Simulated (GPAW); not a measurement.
# MoS2: accuracy against cost in an optics calculation

Aim: the k-mesh of the sum at mesh points that the static response and the spectrum of MoS2 need.

Program: GPAW 26.7.0. Level of theory: DFT, PBE, plane-wave PAW (GPAW data sets), scalar-relativistic, RPA, optical limit. Results are calculated unless marked as measured.

### Step 1. Set-up

It takes space group R3m (No. 160, trigonal). Conventional cell: a = 3.160 Å, b = 3.160 Å, c = 18.450 Å, α = 90.00°, β = 90.00°, γ = 120.00°. Mo has 6 S at 2.39 Å nearest. S has 3 Mo at 2.39 Å nearest. S has 3 Mo at 2.39 Å nearest. Farther neighbours and most contacts between anions are not listed.

### Step 2. Ground state

First the ground state: is it a metal or has it a gap?

File gs.py:

```python
from ase import Atoms
from ase.dft.bandgap import bandgap
from gpaw import GPAW, PW, FermiDirac

atoms = Atoms(['Mo', 'S', 'S'],
              cell=[[1.579999999983, 0.912213425310, 6.150000000000],
                    [-1.579999999983, 0.912213425310, 6.150000000000],
                    [0.000000000000, -1.824426850620, 6.150000000000]],
              scaled_positions=[[0.000000000000, 0.000000000000, 0.000000000000],
                                [0.417000000000, 0.417000000000, 0.417000000000],
                                [0.250000000000, 0.250000000000, 0.250000000000]],
              pbc=[True, True, True])
atoms.calc = GPAW(mode=PW(550), xc='PBE', kpts={'size': (9, 9, 9), 'gamma': True},
                  occupations=FermiDirac(0.05), maxiter=150, txt='gs.txt')
print('energy (eV)', atoms.get_potential_energy())
print('Fermi level (eV)', atoms.calc.get_fermi_level())
print('valence electrons', atoms.calc.get_number_of_electrons())
print('gap (eV)', bandgap(atoms.calc, output=None)[0])
print('direct gap (eV)', bandgap(atoms.calc, direct=True, output=None)[0])
atoms.calc.write('gs.gpw')
```

Started as:

```console
$ OMP_NUM_THREADS=1 python gs.py
```

Numbers of over 12 decimals in the logs are rounded to 6 here.

The program printed:

```text
__  _  _
 | _ |_)|_||  |
 |__||  | ||/\| - 26.7.0

Versions:
  Python: 3.12.14
  ASE:    3.29.0
  Numpy:  2.5.5
  Scipy:  1.18.1
  Libxc:  7.0.0

Input parameters:
  mode=PW(ecut=550.0),
  kpts=MonkhorstPack(size=(9, 9, 9), gamma=True),
  maxiter=150,
  occupations=Occupations(name='fermi-dirac', width=0.05, fixmagmom=False),
  xc=XC(name='PBE')

Diagonalizing LCAO Hamiltonian
Converting LCAO to pw mode

       S

[...]
|         18 |        16.430 |     0.000 |
|         19 |        16.823 |     0.000 |

Gap: 0.923 eV
Transition (v -> c):
  (s=0, k=84, n=12, [0.44, 0.44, 0.44]) -> (s=0, k=57, n=13, [0.44, 0.11, -0.22])
Direct/indirect transitions are different
Direct gap: 1.691 eV
Transition at: (s=0, k=57, n=12, [0.44, 0.11, -0.22])

--- standard output ---
energy (eV) -22.054180
Fermi level (eV) 8.734742
valence electrons 26.0
gap (eV) 0.922661
direct gap (eV) 1.691472
[key lines of the parts left out:]
Converged in 10 steps
Free energy:     -22.054181
dipole moment: (-0.000000, 0.000000, -86.180535)  # |e|*Ang
```

It took 2.7 min on 1 thread of Arm Neoverse V1, shared host; peak memory 0.26 GiB.

There is a gap, 0.92 eV on this mesh (points off the mesh can give less), so no carriers' term is needed.

### Step 3. Bands on a coarser mesh, 5×5×5

The response needs many more empty bands than the density does.

File nscf.py:

```python
from ase.dft.bandgap import bandgap
from gpaw import GPAW, FermiDirac

calc = GPAW('gs.gpw').fixed_density(kpts={'size': (5, 5, 5), 'gamma': True}, nbands=50, convergence={'bands': 44},
                                    occupations=FermiDirac(0.001), txt='nscf.txt')
print('gap (eV)', bandgap(calc, output=None)[0])
print('direct gap (eV)', bandgap(calc, direct=True, output=None)[0])
print('top band over the Fermi level (eV)', min(calc.get_eigenvalues(kpt=k)[43] for k in range(len(calc.get_ibz_k_points()))) - calc.get_fermi_level())
calc.write('full.gpw', mode='all')
```

Started as:

```console
$ OMP_NUM_THREADS=1 python nscf.py
```

The program printed:

```text
Diagonalizing LCAO Hamiltonian
Converting LCAO to pw mode
convergence criteria:
- Maximum integral of absolute [eigenst]ate change: 4e-08 eV^2 / valence electron
maximum number of iterations: 150

SCF iterations
|iter     |      energy | eigst |  dens |
|iter:   1||             | +3.56 |       |
|iter:   2||             | +2.22 |       |
|iter:   3||             | +1.19 |       |
[...]
|iter:  11||             | -6.34 |       |
|iter:  12||             | -7.14 |       |
|iter:  13||             | -7.60c|       |
SCF steps: 13
  __  _  _
 | _ |_)|_||  |
 |__||  | ||/\| - 26.7.0

Versions:
  Python: 3.12.14
  ASE:    3.29.0
  Numpy:  2.5.5
  Scipy:  1.18.1
  Libxc:  7.0.0

Input parameters:
  mode=PW(ecut=550.0),
  convergence={'bands': 44},
  gpts=array([35, 35, 35]),
  kpts=MonkhorstPack(size=(5, 5, 5), gamma=True),
  maxiter=150,
  nbands=50,
  occupations=Occupations(name='fermi-dirac', width=0.001, fixmagmom=False),
  parallel={},
  xc=XC(name='PBE')

--- standard output ---
gap (eV) 0.992620
direct gap (eV) 2.141182
top band over the Fermi level (eV) 29.778435
```

Elapsed: 1.7 min, on 1 thread; peak memory 0.24 GiB.

### Step 4. Spectrum

The spectrum is a sum over the zone, so the mesh is the first thing to converge.

File df.py:

```python
from gpaw.response.df import DielectricFunction

df = DielectricFunction('full.gpw', frequencies={'type': 'nonlinear', 'domega0': 0.03, 'omega2': 8},
                        ecut=70,
                        eta=0.12,
                        nbands=44,
                        txt='df.txt')
for direction in ['x']:
    df.get_dielectric_function(xc='RPA', direction=direction, filename=f'df_{direction}.csv')
```

Started as:

```console
$ OMP_NUM_THREADS=1 python df.py
```

The program printed:

```text
Using integrator: PointIntegrator
NonLinearFrequencyDescriptor(from 0.000 to 93.938 eV, 535 points)
Nonperiodic BCs:  [False False False]
Using integrator: PointIntegrator
NonLinearFrequencyDescriptor(from 0.000 to 93.938 eV, 535 points)
Nonperiodic BCs:  [False False False]

Calculating chi0 body with:
    Ground state adapter containing:
    Number of spins: 1
    Number of kpoints: 125
    Number of irreducible kpoints: 19
    Number of completely occupied states: 13
    Number of partially occupied states: 13

    Linear response parametrization:
    q_c: [0.0, 0.0, 0.0]
[...]
Calculating chi0 optical extensions with:
    Ground state adapter containing:
    Number of spins: 1
    Number of kpoints: 125
    Number of irreducible kpoints: 19
    Number of completely occupied states: 13
    Number of partially occupied states: 13

    Linear response parametrization:
    Number of frequency points: 535
    Planewave cutoff: 70.0
    Number of bands: 44
    Number of planewaves: 69
    Broadening (eta): 0.12
Integrating chi0 head and wings.

Symmetries of q_c:
    Direct symmetries (Uq -> q): 6
    Indirect symmetries (TUq -> q): 6
In total 12 allowed symmetries.

19 groups of equivalent kpoints. 84.8% reduction.

Integral kind: spectral function wings
```

Elapsed: 19 s, on 1 thread; peak memory 0.37 GiB.

The Im ε, E ∥ x has structure finer than the step of the table below, so its rows give means over 0.5 eV, whole bins alone (the curve runs from 0 to 14.0 eV). Peaks (eV: height): 2.36: 21.9, 3.18: 23.5, 4.33: 16.8, 10.38: 5.75.

Sum at mesh points, not converged in k; values under the direct gap are tails of Lorentzian lines. Table of Im ε, E ∥ x by photon energy; means over each step:

photon energy (eV), Im ε, E ∥ x and a bar:
```
      0.5        0.1 
      1.0        0.4 
      1.5        0.9 #
      2.0        4.6 #######
      2.5       16.8 ########################
      3.0       20.6 ##############################
      3.5       17.3 #########################
      4.0       11.9 #################
      4.5       13.1 ###################
      5.0       10.0 ###############
      5.5        6.8 ##########
      6.0        7.5 ###########
      6.5        6.9 ##########
      7.0        4.6 ######
      7.5        3.5 #####
      8.0        3.4 #####
      8.5        2.5 ####
      9.0        3.3 #####
      9.5        2.4 ###
     10.0        3.2 #####
     10.5        4.7 #######
     11.0        3.2 ####
     11.5        3.0 ####
     12.0        2.9 ####
     12.5        2.2 ###
     13.0        2.3 ###
     13.5        2.2 ###
```

### Step 5. K-mesh of the sum at mesh points

A plain sum over mesh points converges slowly, because sharp features of the joint density of states are sampled at few places.

df.py is that of step 4.

Each run of this series follows a band step on its own mesh, and only the first axis is run.

```
k-mesh of the sum at mesh points  electronic dielectric constant ε∞ along x  against the last (%)  curve against the last (%)     time  memory (GiB)
                           5×5×5                                      13.56                 +0.32                        16.9    2 min          0.37
                           6×6×6                                      13.97                 +3.32                        19.1  3.3 min          0.38
                           7×7×7                                      13.34                 -1.30                        15.5  4.5 min          0.38
                           9×9×9                                      13.64                 +0.90                        10.4  8.6 min          0.39
                        10×10×10                                      13.52                 +0.00                         0.0   12 min          0.39
```

The curve's departure is the area between Im ε of a run and of the last, over the area under the last, as far as both reach. Times are for 1 thread of Arm Neoverse V1, shared host, the bands' step included.

The Im ε has structure finer than the step of the table below, so its rows give means over 0.5 eV, whole bins alone (the curve runs from 0 to 14.0 eV). Peaks (eV: height): 5×5×5 2.36: 21.9, 3.18: 23.5, 4.33: 16.8, 10.38: 5.75; 7×7×7 3.14: 23.9, 4.70: 15.9; 10×10×10 2.94: 25.0, 10.45: 4.98.

The runs together. The Im ε by photon energy; means over each step:

```
photon energy (eV)  5×5×5  7×7×7  10×10×10
               0.5  0.142  0.135     0.146
               1.0  0.353  0.334     0.377
               1.5  0.858  0.814      1.15
               2.0   4.58   4.73      5.87
               2.5   16.8   14.4      12.7
               3.0   20.6   21.8      23.0
               3.5   17.3   18.0      15.4
               4.0   11.9   10.8      14.0
               4.5   13.1   12.7      12.3
               5.0   10.0   11.6      10.4
               5.5   6.79   6.97      7.28
               6.0   7.51   6.83      7.21
               6.5   6.94   6.48      6.59
               7.0   4.56   4.88      4.75
               7.5   3.46   3.98      3.69
               8.0   3.38   3.01      3.11
               8.5   2.55   1.96      2.01
               9.0   3.28   2.41      2.26
               9.5   2.37   2.89      3.14
              10.0   3.22   3.84      3.39
              10.5   4.68   3.40      4.44
              11.0   3.17   4.03      3.27
              11.5   3.03   3.47      3.65
              12.0   2.94   3.01      3.14
              12.5   2.19   2.79      2.63
              13.0   2.33   2.40      2.16
              13.5   2.22   2.08      2.00
```

From 9×9×9 on, the result stays within 1 % of the last run, at 71 % of its time. The series swings rather than settles, so this agreement can be chance. The curve still moves by 10 % between the last two runs.

### Step 6. Results

```
k-mesh of the sum at mesh points : 9×9×9 (13.64, 8.6 min)
```

Settings that hold the static response within 1 %: k-mesh of the sum at mesh points: 9×9×9. The cheapest run is off by 0.3 %. The other settings weren't varied here. Convergence concerns the numerics only. Excitons and phonon-assisted transitions are missing; PBE gaps are as a rule too small, which pulls the onset down and ε∞ up. In this version of GPAW the matrix elements of the optical limit are incomplete, which can lower ε − 1 by up to a tenth where first-row anions or d states rule, and shift it by more in d metals. In the base run the sum runs over mesh points 0.46 Å⁻¹ apart with no interpolation, so peaks are partly noise of the mesh, and static values can be far off. Besides steps told in other documents, this task had 3 steps that ran out of time; those not told in a step above aren't shown.

[Machine, clock and banner lines and Python warnings are left out of the logs.]

[Logs are printed without paths, hosts, clocks, repeated set-up lines and the standing remarks that a program may print on its own settings, such as how far it seeks lower states.]

[Hosts, paths, dates, database ids (printed as entryN), source tags and the programs' standing remarks are cut or masked in the printed files.]
